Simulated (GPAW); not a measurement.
# Bands by layer and vacuum level of bilayer T-CdCl2

Aim: the bands that angle-resolved photoemission would see on bilayer T-CdCl2, and the vacuum level. Spin–orbit coupling is left out of the bands unless a step names it.

Main program and level: GPAW 26.7.0; DFT, PBEsol, PAW datasets of GPAW, plane waves, scalar-relativistic.

Report form: the programs' logs are mostly left out.

The database entry behind the starting cell has ideal inner coordinates that were not refined, so it need not match the best structure at ambient conditions.

## (1) The starting structure

It takes space group R-3m (No. 166, trigonal). The conventional cell has a = 3.850 Å, b = 3.850 Å, c = 17.460 Å, α = 90.00°, β = 90.00°, γ = 120.00°. Cd has 6 Cl at 2.66 Å nearest. Nearest to Cl lie 3 Cd at 2.66 Å. Farther neighbours and most contacts between anions are not listed.

As a file:

```xyz
3
Lattice="1.9250 1.1114 5.8200 -1.9250 1.1114 5.8200 0.0000 -2.2228 5.8200" Properties=species:S:1:pos:R:3 pbc="T T T"
Cd    0.0000    0.0000    0.0000
Cl    0.0000    0.0000   13.0950
Cl    0.0000    0.0000    4.3650
```

## (2) The crystal that the slab is cut from

The crystal itself, as given and without relaxation, is the reference for what the surface changes.

The input, run.py:

```python
import json
import numpy as np
from ase import Atoms
from ase.parallel import paropen
from gpaw import GPAW, PW, FermiDirac, Mixer, MixerDif, setup_paths

setup_paths.insert(0, '.')
atoms = Atoms(['Cd', 'Cl', 'Cl'],
              cell=[[1.925, 1.111399, 5.82], [-1.925, 1.111399, 5.82], [0.0, -2.222799, 5.82]],
              scaled_positions=[[0.0, 0.0, 0.0], [0.75, 0.75, 0.75], [0.25, 0.25, 0.25]],
              pbc=(True, True, True))
params = dict(mode=PW(420),
              xc='PBEsol',
              kpts={'size': (8, 8, 8), 'gamma': True},
              occupations=FermiDirac(0.02),
              nbands=-4,
              maxiter=200,
              txt='gs.txt')
atoms.calc = calc = GPAW(**params)
atoms.get_potential_energy()
ef = calc.get_fermi_level()
nk, ns = len(calc.get_ibz_k_points()), calc.get_number_of_spins()
out = dict(free=atoms.get_potential_energy(force_consistent=True), ef=ef, nel=calc.get_number_of_electrons(), cell=atoms.cell[:], frac=atoms.get_scaled_positions(wrap=False),
           eig=[[calc.get_eigenvalues(k, s) for k in range(nk)] for s in range(ns)], forces=atoms.get_forces(apply_constraint=False))
with paropen('out.json', 'w') as f:
    json.dump(out, f, default=lambda a: a.tolist())
```

The run is started by

```bash
$ gpaw-setup -f PBEsol Cd > setup.log
$ gpaw-setup -f PBEsol Cl > setup.log
$ OMP_NUM_THREADS=1 mpirun -n 4 gpaw python run.py > run.log
```

Run time: 19 s. Hardware: 4 MPI ranks of AMD EPYC 7R13 (Zen 3), shared host.

Numbers from this step:

```
free energy       : -8.446 eV
Fermi energy      : 2.878 eV
gap on the k-mesh : 3.260 eV
```

At this level the gap is 3.26 eV on the k-mesh of the self-consistent run, which can miss the band edges.

## (3) Relaxation

System of this step: CdCl2. The cell holds 6 atoms: 4 Cl and 2 Cd. Its edges and angles: a = 3.850 Å, b = 3.850 Å, c = 23.730 Å, α = 90.0°, β = 90.0°, γ = 120.0°. It derives from CdCl2. How the cell was made: sheets cut from a layered crystal; 2 sheets. Regions: L1, 1 atom (1 Cl); L2, 1 atom (1 Cd); L3, 1 atom (1 Cl); rest, 3 atoms (2 Cl and 1 Cd). Vacuum lies along c.

Levels and vacuum steps follow bond lengths, so the atoms are relaxed first.

The input, run.py:

```python
import json
import numpy as np
from ase import Atoms
from ase.parallel import paropen
from gpaw import GPAW, PW, FermiDirac, Mixer, MixerDif, setup_paths
from ase.constraints import FixAtoms
from ase.optimize import BFGS

setup_paths.insert(0, '.')
atoms = Atoms(['Cl', 'Cd', 'Cl', 'Cl', 'Cd', 'Cl'],
              cell=[[3.85, 0.0, 0.0], [-1.925, 3.334198, 0.0], [0.0, 0.0, 23.73]],
              scaled_positions=[[0.0, 0.0, 0.683944], [0.333333, 0.666667, 0.62263], [0.666667, 0.333333, 0.561315], [0.333333, 0.666667, 0.438685], [0.666667, 0.333333, 0.37737], [0.0, 0.0, 0.316056]],
              pbc=(True, True, True))
params = dict(mode=PW(420),
              xc='PBEsol',
              kpts={'size': (6, 6, 1), 'gamma': True},
              occupations=FermiDirac(0.02),
              nbands=-8,
              maxiter=200,
              txt='gs.txt',
              mixer=Mixer(0.05, 8, 80))
atoms.calc = calc = GPAW(**params)
opt = BFGS(atoms, trajectory='relax.traj', logfile='relax.log')
done = opt.run(fmax=0.03, steps=45)
atoms.get_potential_energy()
ef = calc.get_fermi_level()
nk, ns = len(calc.get_ibz_k_points()), calc.get_number_of_spins()
out = dict(free=atoms.get_potential_energy(force_consistent=True), ef=ef, nel=calc.get_number_of_electrons(), cell=atoms.cell[:], frac=atoms.get_scaled_positions(wrap=False),
           eig=[[calc.get_eigenvalues(k, s) for k in range(nk)] for s in range(ns)], forces=atoms.get_forces(apply_constraint=False), done=bool(done))
out['v'] = calc.get_electrostatic_potential().mean(axis=(0, 1))
with paropen('out.json', 'w') as f:
    json.dump(out, f, default=lambda a: a.tolist())
```

The run is started by

```bash
$ gpaw-setup -f PBEsol Cl > setup.log
$ gpaw-setup -f PBEsol Cd > setup.log
$ OMP_NUM_THREADS=1 mpirun -n 4 gpaw python run.py > run.log
```

Run time: 55 s. Hardware: 4 MPI ranks; 3.7 min of CPU time.

Relaxation path:

| step | energy less that of the first step (eV) | largest force (eV/Å) |
| --- | --- | --- |
| 1 | 0.0000 | 0.3261 |
| 2 | -0.0048 | 0.3034 |
| 3 | 0.0078 | 0.3687 |
| 4 | -0.0297 | 0.0276 |

The atoms that moved most (Å):

| atom | dx | dy | dz | length |
| --- | --- | --- | --- | --- |
| Cl4 | 0.000 | 0.000 | -0.053 | 0.053 |
| Cl3 | 0.000 | 0.000 | 0.053 | 0.053 |
| Cl1 | 0.000 | 0.000 | -0.044 | 0.044 |
| Cl6 | 0.000 | 0.000 | 0.044 | 0.044 |

The relaxed structure:

```xyz
6
Lattice="3.8500 0.0000 0.0000 -1.9250 3.3342 0.0000 0.0000 0.0000 23.7300" Properties=species:S:1:pos:R:3
Cl    0.0000    0.0000   16.1857
Cd    0.0000    2.2228   14.7756
Cl    1.9250    1.1114   13.3728
Cl    0.0000    2.2228   10.3572
Cd    1.9250    1.1114    8.9544
Cl    0.0000    0.0000    7.5443
```

Numbers from this step:

```
free energy                                                         : -16.92 eV
Fermi energy                                                        : -1.429 eV
gap on the k-mesh                                                   : 3.741 eV
ionisation potential, upper face                                    : 7.933 eV
upper vacuum level less the lowest empty level (Kohn–Sham affinity) : 4.192 eV
ionisation potential, lower face                                    : 7.933 eV
```

The relaxation ends 5.0 meV an atom lower, with a reported largest force of 0.028 eV/Å.

## (4) Layer-resolved bands, DOS and potential

The main run: bands along the zone's path, each state's share in the top and middle regions, the DOS and the planar potential.

The input, run.py:

```python
import json
import numpy as np
from ase import Atoms
from ase.parallel import paropen
from gpaw import GPAW, PW, FermiDirac, Mixer, MixerDif, setup_paths

setup_paths.insert(0, '.')
atoms = Atoms(['Cl', 'Cd', 'Cl', 'Cl', 'Cd', 'Cl'],
              cell=[[3.85, 0.0, 0.0], [-1.925, 3.334198, 0.0], [0.0, 0.0, 23.73]],
              scaled_positions=[[-0.0, 0.0, 0.682076], [0.333333, 0.666667, 0.622656], [0.666667, 0.333333, 0.563541], [0.333333, 0.666667, 0.436459], [0.666667, 0.333333, 0.377344], [0.0, -0.0, 0.317924]],
              pbc=(True, True, True))
params = dict(mode=PW(420),
              xc='PBEsol',
              kpts={'size': (12, 12, 1), 'gamma': True},
              occupations=FermiDirac(0.02),
              nbands=-10,
              maxiter=200,
              txt='gs.txt',
              mixer=Mixer(0.05, 8, 80))
atoms.calc = calc = GPAW(**params)
atoms.get_potential_energy()
ef = calc.get_fermi_level()
nk, ns = len(calc.get_ibz_k_points()), calc.get_number_of_spins()
out = dict(free=atoms.get_potential_energy(force_consistent=True), ef=ef, nel=calc.get_number_of_electrons(), cell=atoms.cell[:], frac=atoms.get_scaled_positions(wrap=False),
           eig=[[calc.get_eigenvalues(k, s) for k in range(nk)] for s in range(ns)], forces=atoms.get_forces(apply_constraint=False))
out['v'] = calc.get_electrostatic_potential().mean(axis=(0, 1))
out['site_potential'] = calc.get_atomic_electrostatic_potentials()
dos = calc.dos(shift_fermi_level=False)
e = ef + np.arange(-30, 12, 0.05)
out['e'], out['dos'] = e - ef, dos.raw_dos(e, width=0.12)
kpts = [[0.333333, 0.333333, 0.0], [0.316667, 0.316667, 0.0], [0.3, 0.3, 0.0], [0.283333, 0.283333, 0.0], ..., [0.35, 0.3, 0.0]]  # list cut here
bands = calc.fixed_density(kpts=kpts, symmetry='off', txt='bands.txt', convergence={'bands': -2})
out['band_e'] = [[bands.get_eigenvalues(k, s) for k in range(len(kpts))] for s in range(ns)]
bands.write('bands.gpw', mode='all')
with paropen('out.json', 'w') as f:
    json.dump(out, f, default=lambda a: a.tolist())
```

The job ended after 3.2 min (4 MPI ranks).

This step gave:

* Fermi energy: -1.338 eV
* upper vacuum level less the lowest empty level (Kohn–Sham affinity): 4.193 eV

A(k,E), total over k along the path and E. Zero: valence-band maximum.

Ten even steps from '_' (0.0 eV⁻¹) to '@' (8.6 eV⁻¹), each cell a mean:
```
------====----..____________________......________..--------
______________----..__________..------::::--------::..______
__________________::::::..::::::..__________________________
______________________::::::..______________________________
____________________________________________________________
____________________________________________________________
____________________________________________________________
____________________________________________________________
____________________________________________________________
____________________________________________________________
____..............::::==++==--::::::::::::----::::::....____
%%##**********##%%%%%%******%%##++++====++======++**##**####
______..--======++##@@@@@@@@@@%%%%##==::::..________________
__..--==--::--****--__________::==--++****####****====::..__
**++====++++++..__________________::--..____....::--==++**##
**++++==--..________..::::::..________::==--..__....::====++
________..::--==----::::::::::----==--::..::------::..______
======----::__________________________::----==========--====
____________________________________________________________
____________________________________________________________
____________________________________________________________
____________________________________________________________
```
Columns: k along the path (Å⁻¹) from 0 to 2.57; rows upwards: E (eV) from -5.59 to 5.47.

A(k,E), top over k along the path and E. Zero: valence-band maximum.

Ten even steps from '0' (0.00 eV⁻¹) to '9' (2.34 eV⁻¹), each cell a mean:
```
444554410000000000111100023444
000000133200000244323444431000
000000000232223210000000000000
000000000012221000000000000000
000000000000000000000000000000
000000000000000000000000000000
000000000000000000000000000000
000000000000000000000000000000
000000000000000000000000000000
000000000000000000000000000000
001111111224543222222322221100
876666778887678755555555667788
000134455899999998522100000000
013432376200000243566777644210
754456510000000002420011244677
665421000012221000024311123456
000012344332223344321234421000
544432100000000000023355544445
000000000000000000000000000000
000000000000000000000000000000
000000000000000000000000000000
000000000000000000000011110000
```
Columns: k along the path (Å⁻¹) from 0 to 2.57; rows upwards: E (eV) from -5.59 to 5.47.

A(k,E), middle over k along the path and E. Zero: valence-band maximum.

Values in eV⁻¹, 12 rows by 16 columns, each cell a mean:
```
0.45 0.51 0.56 0.58 0.43 0.09 0.03 0.04 0.27 0.54 0.53 0.56 0.50 0.56 0.51 0.46
0.01 0.01 0.01 0.02 0.16 0.50 0.57 0.55 0.36 0.05 0.02 0.04 0.07 0.03 0.01 0.01
0.01 0.01 0.01 0.01 0.01 0.02 0.06 0.03 0.01 0.01 0.01 0.01 0.01 0.01 0.01 0.01
0.01 0.01 0.01 0.01 0.01 0.01 0.01 0.01 0.01 0.01 0.01 0.01 0.01 0.01 0.01 0.01
0.02 0.02 0.02 0.02 0.02 0.03 0.03 0.03 0.02 0.02 0.02 0.02 0.02 0.02 0.02 0.02
0.13 0.28 0.31 0.33 0.39 0.61 1.04 0.83 0.56 0.53 0.59 0.65 0.62 0.48 0.27 0.13
1.54 1.40 1.68 2.10 2.50 3.13 3.26 3.31 2.78 1.89 1.22 1.00 0.99 1.28 1.39 1.54
0.93 1.02 1.32 1.46 1.59 0.59 0.17 0.28 0.98 1.65 1.56 1.58 1.57 1.57 1.24 0.99
1.48 1.37 0.98 0.34 0.41 0.56 0.66 0.60 0.50 0.35 0.78 0.82 0.76 0.80 1.14 1.48
0.81 0.76 0.69 0.63 0.33 0.12 0.10 0.11 0.18 0.51 0.71 0.75 0.93 0.85 0.74 0.81
0.03 0.03 0.02 0.02 0.01 0.01 0.01 0.01 0.01 0.01 0.02 0.03 0.03 0.03 0.03 0.03
0.03 0.02 0.02 0.01 0.01 0.01 0.00 0.00 0.01 0.01 0.02 0.04 0.05 0.04 0.04 0.03
```
Columns: k along the path (Å⁻¹) from 0 to 2.57; rows upwards: E (eV) from -5.59 to 5.47.

Peaks of A(k,E) at the labelled points: for each region the eleven nearest the zero at most, each over 6 % of that point's highest, and the highest may be left out; weight and spread sum the levels within three half widths or 0.3 eV, so near peaks share levels. Peaks of the spectral function, the first 40 of 73 rows:

| point | weight on | E (eV) | A (1/eV) | weight near the peak | rms spread of levels (eV) |
| --- | --- | --- | --- | --- | --- |
| K | total | -3.37 | 12.65 | 2 | 0 |
| K | total | -2.17 | 17.13 | 4 | 0.053 |
| K | total | -1.77 | 12.99 | 3 | 0.14 |
| K | total | -0.29 | 16.43 | 4 | 0.054 |
| K | total | 5.43 | 12.6 | 2 | 0 |
| K | top | -3.37 | 3.802 | 0.601 | 0 |
| K | top | -2.15 | 5.43 | 1.168 | 0.049 |
| K | top | -1.77 | 3.67 | 0.819 | 0.137 |
| K | top | -0.29 | 4.311 | 1.13 | 0.057 |
| K | top | 5.43 | 4.33 | 0.687 | 0 |
| K | middle | -3.37 | 4.445 | 0.702 | 0 |
| K | middle | -2.17 | 5.831 | 1.497 | 0.059 |
| K | middle | -2.07 | 4.133 | 1.497 | 0.059 |
| K | middle | -1.77 | 5.256 | 1.257 | 0.142 |
| K | middle | -0.29 | 6.824 | 1.562 | 0.05 |
| K | middle | 5.43 | 3.397 | 0.539 | 0 |
| Γ | total | -2.79 | 6.54 | 2 | 0.138 |
| Γ | total | -2.51 | 6.609 | 2 | 0.138 |
| Γ | total | -0.91 | 7.302 | 5 | 0.108 |
| Γ | total | -0.65 | 19.42 | 6 | 0.157 |
| Γ | total | -0.39 | 7.635 | 5 | 0.113 |
| Γ | total | -0.03 | 20.79 | 4 | 0.024 |
| Γ | total | 3.75 | 6.268 | 1 | 0 |
| Γ | total | 4.27 | 6.37 | 1 | 0 |
| Γ | top | -2.79 | 1.832 | 0.623 | 0.137 |
| Γ | top | -2.51 | 2.263 | 0.623 | 0.137 |
| Γ | top | -0.91 | 2.233 | 1.334 | 0.115 |
| Γ | top | -0.65 | 5.013 | 1.611 | 0.164 |
| Γ | top | -0.39 | 2.104 | 1.296 | 0.115 |
| Γ | top | -0.03 | 5.77 | 1.102 | 0.024 |
| Γ | top | 3.75 | 1.971 | 0.314 | 0 |
| Γ | top | 4.27 | 2.164 | 0.34 | 0 |
| Γ | middle | -2.79 | 2.461 | 0.644 | 0.135 |
| Γ | middle | -2.51 | 1.775 | 0.644 | 0.135 |
| Γ | middle | -0.91 | 2.49 | 2.157 | 0.096 |
| Γ | middle | -0.67 | 9.008 | 2.538 | 0.144 |
| Γ | middle | -0.39 | 2.992 | 2.219 | 0.108 |
| Γ | middle | -0.01 | 8.892 | 1.704 | 0.024 |
| Γ | middle | 3.75 | 1.993 | 0.318 | 0 |
| Γ | middle | 4.27 | 1.634 | 0.256 | 0 |

The planar mean, electrostatic potential oscillates, so the rows of the table below give means over windows of 1 Å about each position, cut where the curve ends. Its maxima inside the range that stand out by 2 % of the span (Å: eV): 8.2: -1.12, 9.7: -1.23, 11.9: 7.52, 14.0: -1.23, 15.5: -1.12. Its minima: 7.5: -9.30, 9.0: -9.46, 10.4: -9.37, 13.3: -9.37, 14.7: -9.46, 16.2: -9.30.

From the valence-band maximum. Planar mean, electrostatic potential against z; means over each step:

| z (Å) | planar mean, electrostatic potential (eV) |
| --- | --- |
| 0 | 7.93 |
| 1 | 7.93 |
| 2 | 7.93 |
| 3 | 7.93 |
| 4 | 7.93 |
| 5 | 7.92 |
| 6 | 7.63 |
| 7 | 0.776 |
| 8 | -4.29 |
| 9 | -6.90 |
| 10 | -4.87 |
| 11 | 2.25 |
| 12 | 7.17 |
| 13 | -1.90 |
| 14 | -3.77 |
| 15 | -6.24 |
| 16 | -5.43 |
| 17 | 4.46 |
| 18 | 7.81 |
| 19 | 7.93 |
| 20 | 7.93 |
| 21 | 7.93 |
| 22 | 7.93 |
| 23 | 7.93 |

The DOS has structure finer than the step of the table below, so its rows give means over 0.5 eV, whole bins alone (the curve runs from -14.9 to 7.96 eV). Peaks (eV: height): -13.04: 23.8, -5.94: 41.8, -0.14: 16.6, 5.06: 6.92.

DOS against E, zero at the valence-band maximum; means over each step:

| E (eV) | DOS (states/eV/cell) |
| --- | --- |
| -14.5 | 0 |
| -14.0 | 0.0447 |
| -13.5 | 3.66 |
| -13.0 | 12.3 |
| -12.5 | 0.0389 |
| -12.0 | 0 |
| -11.5 | 0 |
| -11.0 | 0 |
| -10.5 | 0 |
| -10.0 | 0 |
| -9.5 | 0 |
| -9.0 | 0 |
| -8.5 | 0 |
| -8.0 | 0 |
| -7.5 | 0 |
| -7.0 | 0 |
| -6.5 | 7.36 |
| -6.0 | 30.5 |
| -5.5 | 2.17 |
| -5.0 | 0 |
| -4.5 | 0 |
| -4.0 | 9.0e-5 |
| -3.5 | 2.96 |
| -3.0 | 4.64 |
| -2.5 | 4.05 |
| -2.0 | 4.69 |
| -1.5 | 7.59 |
| -1.0 | 6.27 |
| -0.5 | 8.17 |
| 0.0 | 9.62 |
| 0.5 | 0.0133 |
| 1.0 | 0 |
| 1.5 | 0 |
| 2.0 | 0 |
| 2.5 | 0 |
| 3.0 | 0 |
| 3.5 | 0.0170 |
| 4.0 | 0.233 |
| 4.5 | 1.04 |
| 5.0 | 5.15 |
| 5.5 | 1.56 |
| 6.0 | 0.141 |
| 6.5 | 0.645 |
| 7.0 | 2.58 |
| 7.5 | 3.19 |

Electrostatic potential energy averaged over the atom's compensation charge by atom:

| atom | electrostatic potential energy averaged over the atom's compensation charge (eV) |
| --- | --- |
| Cl1 | -192 |
| Cd2 | -96 |
| Cl3 | -192 |
| Cl4 | -192 |
| Cd5 | -96 |
| Cl6 | -192 |

States with weight above 0.08 nearest the zero at K of the zone, within the window kept, -5.9 to 5.4 eV (levels that the program groups as degenerate share a row):

| E (eV) | weight, total | weight, top | weight, middle |
| --- | --- | --- | --- |
| -5.88 | 2.00 | 0.74 | 0.33 |
| -3.38 | 2.00 | 0.60 | 0.70 |
| -2.21 | 1.00 | 0.22 | 0.52 |
| -2.16 | 2.00 | 0.69 | 0.54 |
| -2.06 | 1.00 | 0.26 | 0.45 |
| -1.76 | 2.00 | 0.56 | 0.81 |
| -0.35 | 1.00 | 0.34 | 0.31 |
| -0.28 | 2.00 | 0.48 | 0.88 |
| -0.20 | 1.00 | 0.31 | 0.37 |
| 5.42 | 2.00 | 0.69 | 0.54 |

States with weight above 0.08 nearest the zero at Γ of the zone, within the window kept, -5.9 to 5.4 eV (levels that the program groups as degenerate share a row):

| E (eV) | weight, total | weight, top | weight, middle |
| --- | --- | --- | --- |
| -2.79 | 1.00 | 0.28 | 0.38 |
| -2.51 | 1.00 | 0.34 | 0.26 |
| -0.92 | 1.00 | 0.32 | 0.32 |
| -0.69 | 2.00 | 0.47 | 0.99 |
| -0.63 | 2.00 | 0.55 | 0.84 |
| -0.38 | 1.00 | 0.28 | 0.38 |
| -0.05 | 2.00 | 0.59 | 0.77 |
| 0.00 | 2.00 | 0.51 | 0.93 |
| 3.74 | 1.00 | 0.31 | 0.32 |
| 4.27 | 1.00 | 0.34 | 0.26 |

States with weight above 0.08 nearest the zero at M of the zone, within the window kept, -5.9 to 5.4 eV (levels that the program groups as degenerate share a row):

| E (eV) | weight, total | weight, top | weight, middle |
| --- | --- | --- | --- |
| -2.80 | 1.00 | 0.28 | 0.39 |
| -2.64 | 1.00 | 0.31 | 0.34 |
| -1.59 | 1.00 | 0.26 | 0.44 |
| -1.51 | 1.00 | 0.29 | 0.39 |
| -1.38 | 1.00 | 0.31 | 0.33 |
| -1.19 | 1.00 | 0.27 | 0.41 |
| -0.33 | 1.00 | 0.32 | 0.32 |
| -0.12 | 1.00 | 0.28 | 0.42 |
| -0.02 | 1.00 | 0.28 | 0.39 |
| -0.01 | 1.00 | 0.25 | 0.47 |

The largest force component on a free atom is 0.026 eV/Å, so the atoms are at rest for these settings too.

## (5) Results

| Quantity | Value |
| --- | --- |
| ionisation potential | 7.93 eV |
| electron affinity (Kohn–Sham) | 4.19 eV |

In words: The valence top of bilayer T-CdCl2 lies 7.93 eV below the vacuum and the lowest empty level 4.19 eV. The gap on the path is direct at Γ. The scalar-relativistic gap is 0.48 eV wider than in the crystal as given, the usual direction, since the bands that disperse along the stacking narrow in few sheets; relaxation of the sheet may add to it. The in-plane lattice is the parent's, not this functional's own, and band edges are sensitive to such strain. Spin–orbit coupling is left out, which matters for the heavy atoms here. The affinity uses the Kohn–Sham gap, which is too small, so the true affinity is lower and the true ionisation potential usually higher.

[Logs are printed without paths, hosts, clocks, repeated set-up lines and the standing remarks that a program may print on its own settings, such as how far it seeks lower states.]

[Hosts, paths, dates, database ids (printed as entryN), source tags and the programs' standing remarks are cut or masked in the printed files.]

[Maps of the electrostatic potential energy from the unnamed code leave out the sawtooth potential of an applied field or a dipole correction, so their vacuum need not be flat; work functions include it.]
